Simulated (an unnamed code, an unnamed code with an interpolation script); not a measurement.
**G0W0 band structure of Tl2SnCl6 (Fm-3m)**

G0W0 gives levels on a mesh alone; what do the bands of Tl2SnCl6 (Fm-3m) look like between the points?

Method: LDA, Wannier functions and G0W0, plane waves, PAW, in the unnamed code.

This is a report of a sequence of runs, with most program output left out.

The database entry behind the starting cell is an old determination (1935), so it need not match the best structure at ambient conditions.

## Step 1: Set-up

The structure is cubic, space group Fm-3m (No. 225). Conventional cell: a = 9.970 Å, b = 9.970 Å, c = 9.970 Å, α = 90.00°, β = 90.00°, γ = 90.00°. Nearest to Tl lie 12 Cl at 3.53 Å. Sn has 6 Cl at 2.39 Å nearest. Nearest to Cl lie 1 Sn at 2.39 Å. Farther neighbours and most contacts between anions are not listed.

The cell and positions come from the Crystallography Open Database and are kept as given unless a step says otherwise. Spin-orbit coupling is left out unless a step names it.

## Step 2: LDA bands

The cheap functional maps the bands first; the places of the edges decide which points the dearer methods must see.

This step: DFT, LDA, plane waves, PAW; PAW set soft_1.

File input.yaml:

```yaml
crystal:
  lattice:
    - [0.0, 4.985, 4.985]
    - [4.985, 0.0, 4.985]
    - [4.985, 4.985, 0.0]
  atoms:
    - { symbol: Tl, position: [0.25, 0.25, 0.25] }
    - { symbol: Tl, position: [0.75, 0.75, 0.75] }
    - { symbol: Sn, position: [0.0, 0.0, 0.0] }
    - { symbol: Cl, position: [0.76, 0.24, 0.24] }
    - { symbol: Cl, position: [0.24, 0.76, 0.24] }
    - { symbol: Cl, position: [0.24, 0.76, 0.76] }
    - { symbol: Cl, position: [0.76, 0.24, 0.76] }
    - { symbol: Cl, position: [0.24, 0.24, 0.76] }
    - { symbol: Cl, position: [0.76, 0.76, 0.24] }
kpoints:
  mp_grid: { grid: [4, 4, 4] }
  band_path:
    path:
      - [[0.0, 0.0, 0.0], [0.5, 0.0, 0.5], [0.625, 0.25, 0.625]]
      - [[0.375, 0.375, 0.75], [0.0, 0.0, 0.0], [0.5, 0.5, 0.5], [0.5, 0.25, 0.75], [0.5, 0.0, 0.5]]
    npoints: 10
hamiltonian:
  xc: lda
  pseudopotentials: { kind: paw, paw: { folder: soft_1 }, xc_functional: pbe }
scf:
  occupations: { method: fermi_dirac, width: 0.02 }
  n_extra_bands: 131
output:
  eigenvalues: true
  forces: true
  stress: true
  fatbands: true
  write_density: true
  write_potential: true
  elf: true
  volumetric_format: npy
```

The run is started by

```bash
dft run input.yaml --threads 2 --pin off --max-ram 92160MiB --backend cuda --events-out ev --progress --plain --runs-dir out --devices 1 --max-vram 13GiB
```

Elapsed: 13 s, on 1 × NVIDIA H100 80GB HBM3 (shared by 6 runs) with 2 threads of AMD EPYC 7R13 (Zen 3), shared host; peak memory 1.1 GiB.

Numbers from this step:

```yaml
pressure: -0.5075 GPa
filled_bands: 41
gap: 2.659 eV
valence_top_at: X
conduction_bottom_at: Γ
least_direct_gap: 2.667 eV
```

The gap is indirect, with the least direct gap 0.009 eV higher.

Electrostatic potential energy in the ac plane of the conventional cell at fractional y = 0.000, with atoms of Sn and Cl within 0.2 Å of it. With pseudopotentials it is smooth inside the atoms' cores, unlike the true potential.

Ten even steps from '0' (-37 eV) to '9' (10 eV), each cell a mean:
```
8537610027999999998400047537
3368863369999999999843478742
6789999999999999999999999886
5789999999999889999999999986
0269999999996324899999999840
0059999999982001599999999720
0169999999982000599999999840
5799999999986214799999999985
9999999999998778899999999999
9999998789987546789877899999
9999962126863453477411489999
9999830003743996365000169999
9999840004753785376100279999
9999984347874233688633699999
9999999999988667899999999999
8999999999998657899999999998
2489999999984002699999999963
0159999999972000599999999820
0059999999984001699999999820
1479999999998557999999999862
7889999999999999999999999987
4678987789999999999987899875
5347741148999999999621268634
9636500016999999998300037439
```
Columns run along a (10.0 Å; values clipped at the 3rd and 97th percentile), rows up along c (10.0 Å), edges of the conventional cell, whose origin can differ from the input's. Atoms in or near the plane, at fractional coordinates: Sn at (0.00, 0.00), Sn at (0.50, 0.50), Cl at (0.24, 0.00), Cl at (0.74, 0.50), Cl at (0.76, 0.00), Cl at (0.26, 0.50), Cl at (0.00, 0.24), Cl at (0.50, 0.74), Cl at (0.50, 0.26), Cl at (0.00, 0.76).

ELF in the ac plane of the conventional cell at fractional y = 0.000, with atoms of Sn and Cl within 0.2 Å of it. It is the smooth field of the valence electrons, not physical close to the nuclei.

Ten even steps from '_' (0.00) to '@' (0.87), each cell a mean:
```
____::==%%%%**##@@@@**..__________==%%@@%%**##@@**--..__
..::::--##@@@@@@@@%%--____________::**@@@@@@@@%%++::::..
====::..--**%%%%##--____::--==--..__::**%%%%##==....--==
%%%%**::__..----::____--##%%%%##++::__..--==::__..==##%%
##%%@@**::__________==%%@@@@@@@@@@**::__________==%%@@%%
--%%@@%%==________..**@@@@##++%%@@%%==________..**@@@@++
##@@@@%%--________..**@@@@**==%%@@%%--________..**@@@@%%
@@@@%%==..____..____--##@@%%%%@@%%++..____..____::##@@@@
##**--____--++**==::..--**####**==....--++**==..__::++**
::..____--##@@@@%%**--..::----::::::==%%@@@@%%**..____..
______::##@@@@%%@@%%**::::..__..::==%%@@%%@@@@%%++..____
______==%%@@##--**@@##--..______::++%%%%==++@@@@**::____
______==%%@@%%**##@@**--..______::==%%%%**##@@@@**..____
______::**@@@@@@@@%%++::::....::::--##@@@@@@@@%%--______
==--..__::**%%%%##==....--======::..--**%%%%##--____::--
%%##++::__..--==::__..==##%%%%%%**::__..----::____--##%%
@@@@@@**::__________==%%@@%%##%%@@**::__________==%%@@@@
++%%@@%%==________..**@@@@++--%%@@%%==________..**@@@@##
==%%@@%%--________..**@@@@%%##@@@@%%--________..**@@@@**
%%@@%%++..____..____::##@@@@@@@@%%==..____..____--##@@%%
##**==....--++**==..__::++**##**--____--++**==::..--**##
--::::::==%%@@@@%%**..____..::..____--##@@@@%%**--..::--
__..::==%%@@%%@@@@%%++..__________::##@@@@%%@@%%**::::..
____::++%%%%==++@@@@**::__________==%%@@##--**@@##--..__
```
Columns run along a (10.0 Å), rows up along c (10.0 Å), edges of the conventional cell, whose origin can differ from the input's. Atoms in or near the plane, at fractional coordinates: Sn at (0.00, 0.00), Sn at (0.50, 0.50), Cl at (0.24, 0.00), Cl at (0.74, 0.50), Cl at (0.76, 0.00), Cl at (0.26, 0.50), Cl at (0.00, 0.24), Cl at (0.50, 0.74), Cl at (0.50, 0.26), Cl at (0.00, 0.76).

## Step 3: Wannier functions (Cl:3p Tl:6s Tl:6p) on 8×8×8

Localised functions give a small Hamiltonian that interpolates between mesh points at no cost.

This step: maximally localised Wannier functions, LDA, plane waves, PAW; PAW set soft_1.

input.yaml, the sections that differ from step 2:

```yaml
kpoints:
  mp_grid: { grid: [4, 4, 4] }
scf:
  occupations: { method: fixed }
  n_extra_bands: 131
output:
  wannier:
    kmesh: [8, 8, 8]
    projections:
      - { species: Cl, l: p, shell: 3 }
      - { species: Tl, l: s, shell: 6 }
      - { species: Tl, l: p, shell: 6 }
    minimise: true
    write_hr: true
    seedname: w
    conv_tol: 1.0e-06
    max_iter: 20000
    stability_check: false
    disentanglement:
      window: [-1.17, 11.43]
      frozen_window: [-1.17, 8.43]
      conv_tol: 1.0e-08
# crystal, hamiltonian: as in step 2
```

Wall time 33 s (1 × NVIDIA H100 80GB HBM3 (shared by 6 runs) with 2 threads); peak memory 2.8 GiB.

This step gave:

| Item | Value |
| --- | --- |
| gauge-invariant spread | 52.61 Å² |
| diagonal spread | 0.003605 Å² |
| off-diagonal spread | 8.397 Å² |
| total spread | 61.01 Å² |
| least projectability | 0.2329 |
| localisation steps | 39 |
| disentanglement steps | 104 |
| r.m.s. interpolation error | 1.50e-4 eV |
| r.m.s. error near the gap | 1.76e-4 eV |

Near the gap the model misses directly solved bands by 0.2 meV r.m.s. and by 4 meV at most in the window tested. This tests the starting bands, not the corrections carried with them.

Wannier functions, by row:

| function | x (Å) | y (Å) | z (Å) | spread (Å²) | nearest atom | distance (Å) |
| --- | --- | --- | --- | --- | --- | --- |
| 1 | 2.334 | 4.985 | 4.985 | 1.339 | Cl4 | 0.059 |
| 2 | 1.957 | 4.985 | 4.985 | 2.725 | Cl4 | 0.436 |
| 3 | 2.334 | 4.985 | 4.985 | 1.339 | Cl4 | 0.059 |
| 4 | 4.985 | 2.334 | 4.985 | 1.339 | Cl5 | 0.059 |
| 5 | 4.985 | 2.334 | 4.985 | 1.339 | Cl5 | 0.059 |
| 6 | 4.985 | 1.957 | 4.985 | 2.725 | Cl5 | 0.436 |
| 7 | 7.636 | 4.985 | 4.985 | 1.339 | Cl6 | 0.059 |
| 8 | 8.013 | 4.985 | 4.985 | 2.725 | Cl6 | 0.436 |
| 9 | 7.636 | 4.985 | 4.985 | 1.339 | Cl6 | 0.059 |
| 10 | 4.985 | 7.636 | 4.985 | 1.339 | Cl7 | 0.059 |
| 11 | 4.985 | 7.636 | 4.985 | 1.339 | Cl7 | 0.059 |
| 12 | 4.985 | 8.013 | 4.985 | 2.725 | Cl7 | 0.436 |
| 13 | 4.985 | 4.985 | 1.957 | 2.725 | Cl8 | 0.436 |
| 14 | 4.985 | 4.985 | 2.334 | 1.339 | Cl8 | 0.059 |
| 15 | 4.985 | 4.985 | 2.334 | 1.339 | Cl8 | 0.059 |
| 16 | 4.985 | 4.985 | 8.013 | 2.725 | Cl9 | 0.436 |
| 17 | 4.985 | 4.985 | 7.636 | 1.339 | Cl9 | 0.059 |
| 18 | 4.985 | 4.985 | 7.636 | 1.339 | Cl9 | 0.059 |
| 19 | 2.493 | 2.492 | 2.492 | 1.958 | Tl1 | 0 |
| 20 | 7.477 | 7.477 | 7.477 | 1.958 | Tl2 | 0 |
| 21 | 2.493 | 2.493 | 2.493 | 4.112 | Tl1 | 0 |
| 22 | 2.493 | 2.493 | 2.493 | 4.112 | Tl1 | 0 |
| 23 | 2.492 | 2.493 | 2.493 | 4.112 | Tl1 | 0 |
| 24 | 7.477 | 7.478 | 7.478 | 4.112 | Tl2 | 0 |
| 25 | 7.478 | 7.478 | 7.478 | 4.112 | Tl2 | 0 |
| 26 | 7.477 | 7.478 | 7.478 | 4.112 | Tl2 | 0 |

Frozen up to 5.46 eV; above it the model need not follow the bands. The electronic bands at the labelled points (eV, zero at the valence-band top):

| point | band 38 | band 39 | band 40 | band 41 | band 42 | band 43 | band 44 | band 45 |
| --- | --- | --- | --- | --- | --- | --- | --- | --- |
| Γ | -0.64 | -0.01 | -0.01 | -0.01 | 2.66 | 6.25 | 6.25 | 6.25 |
| halfway | -0.52 | -0.34 | -0.34 | 0.00 | 3.30 | 4.98 | 5.59 | 5.68 |
| X | -0.67 | -0.65 | -0.15 | 0.00 | 3.76 | 4.13 | 4.87 | 5.27 |
| halfway | -0.62 | -0.62 | -0.18 | -0.04 | 3.79 | 4.19 | 4.93 | 5.18 |
| U | -0.56 | -0.51 | -0.28 | -0.14 | 3.83 | 4.38 | 4.97 | 5.06 |
| jump to K | -0.56 | -0.51 | -0.28 | -0.14 | 3.83 | 4.38 | 4.97 | 5.06 |
| halfway | -0.50 | -0.27 | -0.23 | -0.15 | 3.33 | 5.11 | 5.28 | 5.48 |
| Γ | -0.64 | -0.01 | -0.01 | -0.01 | 2.66 | 6.25 | 6.25 | 6.25 |
| halfway | -0.64 | -0.15 | -0.15 | -0.12 | 3.15 | 5.28 | 5.31 | 6.04 |
| L | -0.46 | -0.29 | -0.27 | -0.27 | 3.63 | 4.44 | 4.49 | 5.84 |
| halfway | -0.50 | -0.42 | -0.30 | -0.29 | 3.75 | 4.57 | 4.65 | 5.33 |
| W | -0.38 | -0.38 | -0.31 | -0.31 | 3.85 | 4.58 | 4.71 | 5.17 |
| halfway | -0.62 | -0.56 | -0.21 | -0.09 | 3.81 | 4.26 | 4.98 | 5.08 |
| X | -0.67 | -0.65 | -0.15 | 0.00 | 3.76 | 4.13 | 4.87 | 5.27 |

The same for Kohn-Sham, solved directly:

| point | band 38 | band 39 | band 40 | band 41 | band 42 | band 43 | band 44 | band 45 |
| --- | --- | --- | --- | --- | --- | --- | --- | --- |
| Γ | -0.64 | -0.01 | -0.01 | -0.01 | 2.66 | 6.25 | 6.25 | 6.25 |
| X | -0.67 | -0.65 | -0.15 | 0.00 | 3.76 | 4.13 | 4.87 | 5.27 |
| U | -0.56 | -0.51 | -0.28 | -0.14 | 3.83 | 4.38 | 4.97 | 5.06 |
| K | -0.56 | -0.51 | -0.28 | -0.14 | 3.83 | 4.38 | 4.97 | 5.06 |
| Γ | -0.64 | -0.01 | -0.01 | -0.01 | 2.66 | 6.25 | 6.25 | 6.25 |
| L | -0.46 | -0.29 | -0.27 | -0.27 | 3.63 | 4.44 | 4.49 | 5.84 |
| W | -0.38 | -0.38 | -0.31 | -0.31 | 3.85 | 4.58 | 4.71 | 5.17 |
| X | -0.67 | -0.65 | -0.15 | 0.00 | 3.76 | 4.13 | 4.87 | 5.27 |

## Step 4: G0W0 at every point of the mesh: 4×4×4 mesh, 1033 empty bands, screening to 150 eV, PAW set soft_1 files

G0W0 replaces the xc potential by the self-energy, built once from these orbitals. Only a window of levels is corrected, while the sums run over the empty bands that the input names.

This step: G0W0 on LDA, plane waves, PAW; PAW set soft_1.

input.yaml, the sections that differ from step 3:

```yaml
scf:
  occupations: { method: fixed }
gw:
  n_empty_bands: 1033
  ecut_chi: 150.0
  qp_bands: [v19, c7]
  screening: { model: contour_deformation }
# crystal, kpoints, hamiltonian: as in step 3
# output: removed
```

The job ended after 1.8 min (1 × NVIDIA H100 80GB HBM3 (shared by 6 runs) with 2 threads; peak memory 2.8 GiB).

This step gave:

* bands summed: 1074
* RPA ε∞ on this mesh (eigenvalues): 3.683, 3.683, 3.683
* plane waves in the screening matrix: 1037
* q-points in the mesh: 64
* G0W0 gap on the mesh: 4.806 eV
* k of the valence top: 0, -0.5, -0.5
* k of the conduction bottom: 0, 0, 0
* starting gap on the mesh: 2.659 eV
* Z at the valence top: 0.7547
* Z at the conduction bottom: 0.8062
* least direct G0W0 gap on the computed points: 4.814 eV

The gap on the mesh goes from 2.66 eV to 4.81 eV, a correction of +2.15 eV. Between the two edge states, bare exchange in place of the xc potential would open the gap by 8.51 eV, and correlation takes back 6.36 eV.

## Step 5: Interpolating the corrections

A script adds the corrections, carried to the Wannier functions and back, to the LDA levels, along the path and on a 9×9×9 mesh.

```
G0W0 gap over the zone     : 4.806 eV
valence top at             : X
conduction bottom at       : Γ
starting gap over the zone : 2.659 eV
least direct G0W0 gap      : 4.814 eV
G0W0 gap on the mesh       : 4.806 eV
valence width, start       : 3.992 eV
valence width, G0W0        : 4.053 eV
gap by a rigid shift       : 4.806 eV
```

Levels solved directly plus the interpolated quasiparticle correction. Limits: finite bands, cutoff and mesh; no spin-orbit coupling. Quasiparticle bands along the path, in eV, zero at the valence-band top of each set:

| point | band 38 | band 39 | band 40 | band 41 | band 42 |
| --- | --- | --- | --- | --- | --- |
| Γ | -0.47 | -0.01 | -0.01 | -0.01 | 4.81 |
| halfway | -0.45 | -0.35 | -0.35 | 0.00 | 5.50 |
| X | -0.66 | -0.48 | -0.11 | 0.00 | 5.95 |
| halfway | -0.61 | -0.55 | -0.15 | -0.04 | 6.00 |
| U | -0.54 | -0.48 | -0.26 | -0.14 | 6.08 |
| jump to K | -0.54 | -0.48 | -0.26 | -0.14 | 6.08 |
| halfway | -0.45 | -0.26 | -0.22 | -0.17 | 5.54 |
| Γ | -0.47 | -0.01 | -0.01 | -0.01 | 4.81 |
| halfway | -0.57 | -0.15 | -0.15 | -0.13 | 5.33 |
| L | -0.44 | -0.31 | -0.24 | -0.24 | 5.88 |
| halfway | -0.48 | -0.38 | -0.29 | -0.28 | 6.03 |
| W | -0.36 | -0.36 | -0.31 | -0.31 | 6.12 |
| halfway | -0.56 | -0.55 | -0.18 | -0.09 | 6.04 |
| X | -0.66 | -0.48 | -0.11 | 0.00 | 5.95 |

The same for LDA:

| point | band 38 | band 39 | band 40 | band 41 | band 42 |
| --- | --- | --- | --- | --- | --- |
| Γ | -0.64 | -0.01 | -0.01 | -0.01 | 2.66 |
| X | -0.67 | -0.65 | -0.15 | 0.00 | 3.76 |
| U | -0.56 | -0.51 | -0.28 | -0.14 | 3.83 |
| K | -0.56 | -0.51 | -0.28 | -0.14 | 3.83 |
| Γ | -0.64 | -0.01 | -0.01 | -0.01 | 2.66 |
| L | -0.46 | -0.29 | -0.27 | -0.27 | 3.63 |
| W | -0.38 | -0.38 | -0.31 | -0.31 | 3.85 |
| X | -0.67 | -0.65 | -0.15 | 0.00 | 3.76 |

Minima of the lowest conduction band, from levels solved directly at the displaced points, plus the interpolated correction; masses are left empty at degenerate points, on flat bands and where the interpolated correction rules the curvature; G0W0 masses are rough. Conduction valleys, by row:

| point | k (reciprocal lattice) | valleys in the zone | G0W0 level above the valence top (eV) | LDA level above the valence top (eV) | G0W0 principal masses (m_e) | LDA principal masses (m_e) |
| --- | --- | --- | --- | --- | --- | --- |
| Γ | 0.000 0.000 0.000 | 1 | 4.806 | 2.659 | 0.436 0.436 0.436 | 0.461 0.461 0.461 |
| X | -0.500 0.000 -0.500 | 3 | 5.953 | 3.761 | 0.923 0.923 1.172 | 1.176 1.302 1.302 |

Second differences of levels solved directly at the displaced points, plus the interpolated correction, at the quasiparticle band edges; no spin-orbit coupling; left empty where the band is flat or the interpolated correction rules the curvature. Effective masses, by row:

| carrier | point | Cartesian direction | band | LDA mass (m_e) | G0W0 mass (m_e) |
| --- | --- | --- | --- | --- | --- |
| hole | X | 100 | 41 | 1.038 | 0.998 |
| hole | X | 001 | 41 | 1.038 | 0.998 |
| hole | X | 110 | 41 | 2.046 | 2.02 |
| hole | X | 111 | 41 | 1.543 | 1.504 |
| electron | Γ | 100 | 42 | 0.461 | 0.435 |
| electron | Γ | 010 | 42 | 0.461 | 0.435 |
| electron | Γ | 001 | 42 | 0.461 | 0.435 |
| electron | Γ | 110 | 42 | 0.461 | 0.435 |
| electron | Γ | 111 | 42 | 0.461 | 0.435 |

Corrections by starting level (eV, on the run's own energy scale, so only their differences matter):

| start | correction |
| --- | --- |
| -3.99 | −1.25 |
| -3.53 | −1.00 |
| -3.25 | −1.00 |
| -2.58 | −1.15 |
| -1.60 | −1.20 |
| -1.43 | −1.15 |
| -0.94 | −1.21 |
| -0.82 | −1.22 |
| -0.66 | −1.01 |
| -0.57 | −1.17 |
| -0.27 | −1.17 |
| 0.00 | −1.19 |
| 3.15 | +0.99 |
| 4.71 | +0.87 |
| 5.47 | +0.95 |
| 5.88 | +0.98 |
| 6.28 | +1.03 |

## Step 6: LDA+SOC bands, for comparison

Spin-orbit coupling can split or shift the edges; a non-collinear run measures by how much.

This step: DFT, LDA with spin-orbit coupling, plane waves, PAW; PAW set soft_1.

input.yaml, as its differences from that of step 4:

```diff
@@ -17,11 +17,19 @@
   mp_grid: { grid: [4, 4, 4] }
+  band_path:
+    path:
+      - [[0.0, 0.0, 0.0], [0.5, 0.0, 0.5], [0.625, 0.25, 0.625]]
+      - [[0.375, 0.375, 0.75], [0.0, 0.0, 0.0], [0.5, 0.5, 0.5], [0.5, 0.25, 0.75], [0.5, 0.0, 0.5]]
+    npoints: 10
 hamiltonian:
   xc: lda
-  pseudopotentials: { kind: paw, paw: { folder: soft_1 }, xc_functional: pbe }
+  pseudopotentials: { kind: paw_fr, paw: { folder: soft_1 }, xc_functional: pbe }
 scf:
-  occupations: { method: fixed }
-gw:
-  n_empty_bands: 1033
-  ecut_chi: 150.0
-  qp_bands: [v19, c7]
-  screening: { model: contour_deformation }
+  occupations: { method: fermi_dirac, width: 0.02 }
+  n_extra_bands: 14
+magnetization:
+  noncollinear: true
+  spin_orbit: true
+output:
+  eigenvalues: true
+  forces: true
+  stress: true
```

Wall time 7 s (1 × NVIDIA H100 80GB HBM3 (shared by 6 runs) with 2 threads); peak memory 2 GiB; 9.8 s of CPU time.

This step gave:

```yaml
pressure: -0.5891 GPa
filled_bands: 82
gap: 2.648 eV
valence_top_at: Γ
conduction_bottom_at: Γ
least_direct_gap: 2.648 eV
```

The gap stands −0.01 eV against LDA.

## Step 7: What came out

```yaml
lda_gap: 2.66 eV
g0w0_gap_over_the_zone: 4.81 eV, indirect
least_direct_g0w0_gap_in_the_model: 4.81 eV
with_the_spin_orbit_change: 4.80 eV
gw_settings: 4×4×4 mesh, 1033 empty bands, screening to 150 eV, PAW set soft_1 files
known_limits: not at the basis limit; no spin-orbit coupling
```

The Wannier model follows the LDA bands to under 1 meV r.m.s. near the gap. The G0W0 gap over the zone is 4.81 eV, indirect, from X to Γ; on the mesh alone it is 4.81 eV, nearly the same. The valence width in the model goes from 3.99 eV to 4.05 eV. At the band edge the lightest electron mass is 0.46 m_e at the start and 0.43 m_e in G0W0; the G0W0 masses rest on corrections from the 4×4×4 mesh alone and are rough. LDA+SOC gives a gap of 2.65 eV on the same path, a spin-orbit change of −0.01 eV that would bring the G0W0 gap to 4.80 eV. Bands and cutoff are finite, so the gap is not at the basis limit. The miss can reach some tenths of an eV and take either sign; the mesh is an error of its own. Above the frozen window of the model the interpolated levels need not meet the computed ones, even at points of the mesh.

[Paths, hosts, dates, memory and timing lines, banners, echoed tables and standing remarks are left out of the program output.]

[Logs are printed without paths, hosts, clocks, repeated set-up lines and the standing remarks that a program may print on its own settings, such as how far it seeks lower states.]

[Runs of the session that timed out or met a known fault of the program may be left out.]

[Hosts, paths, dates, database ids (printed as entryN), source tags and the programs' standing remarks are cut or masked in the printed files.]
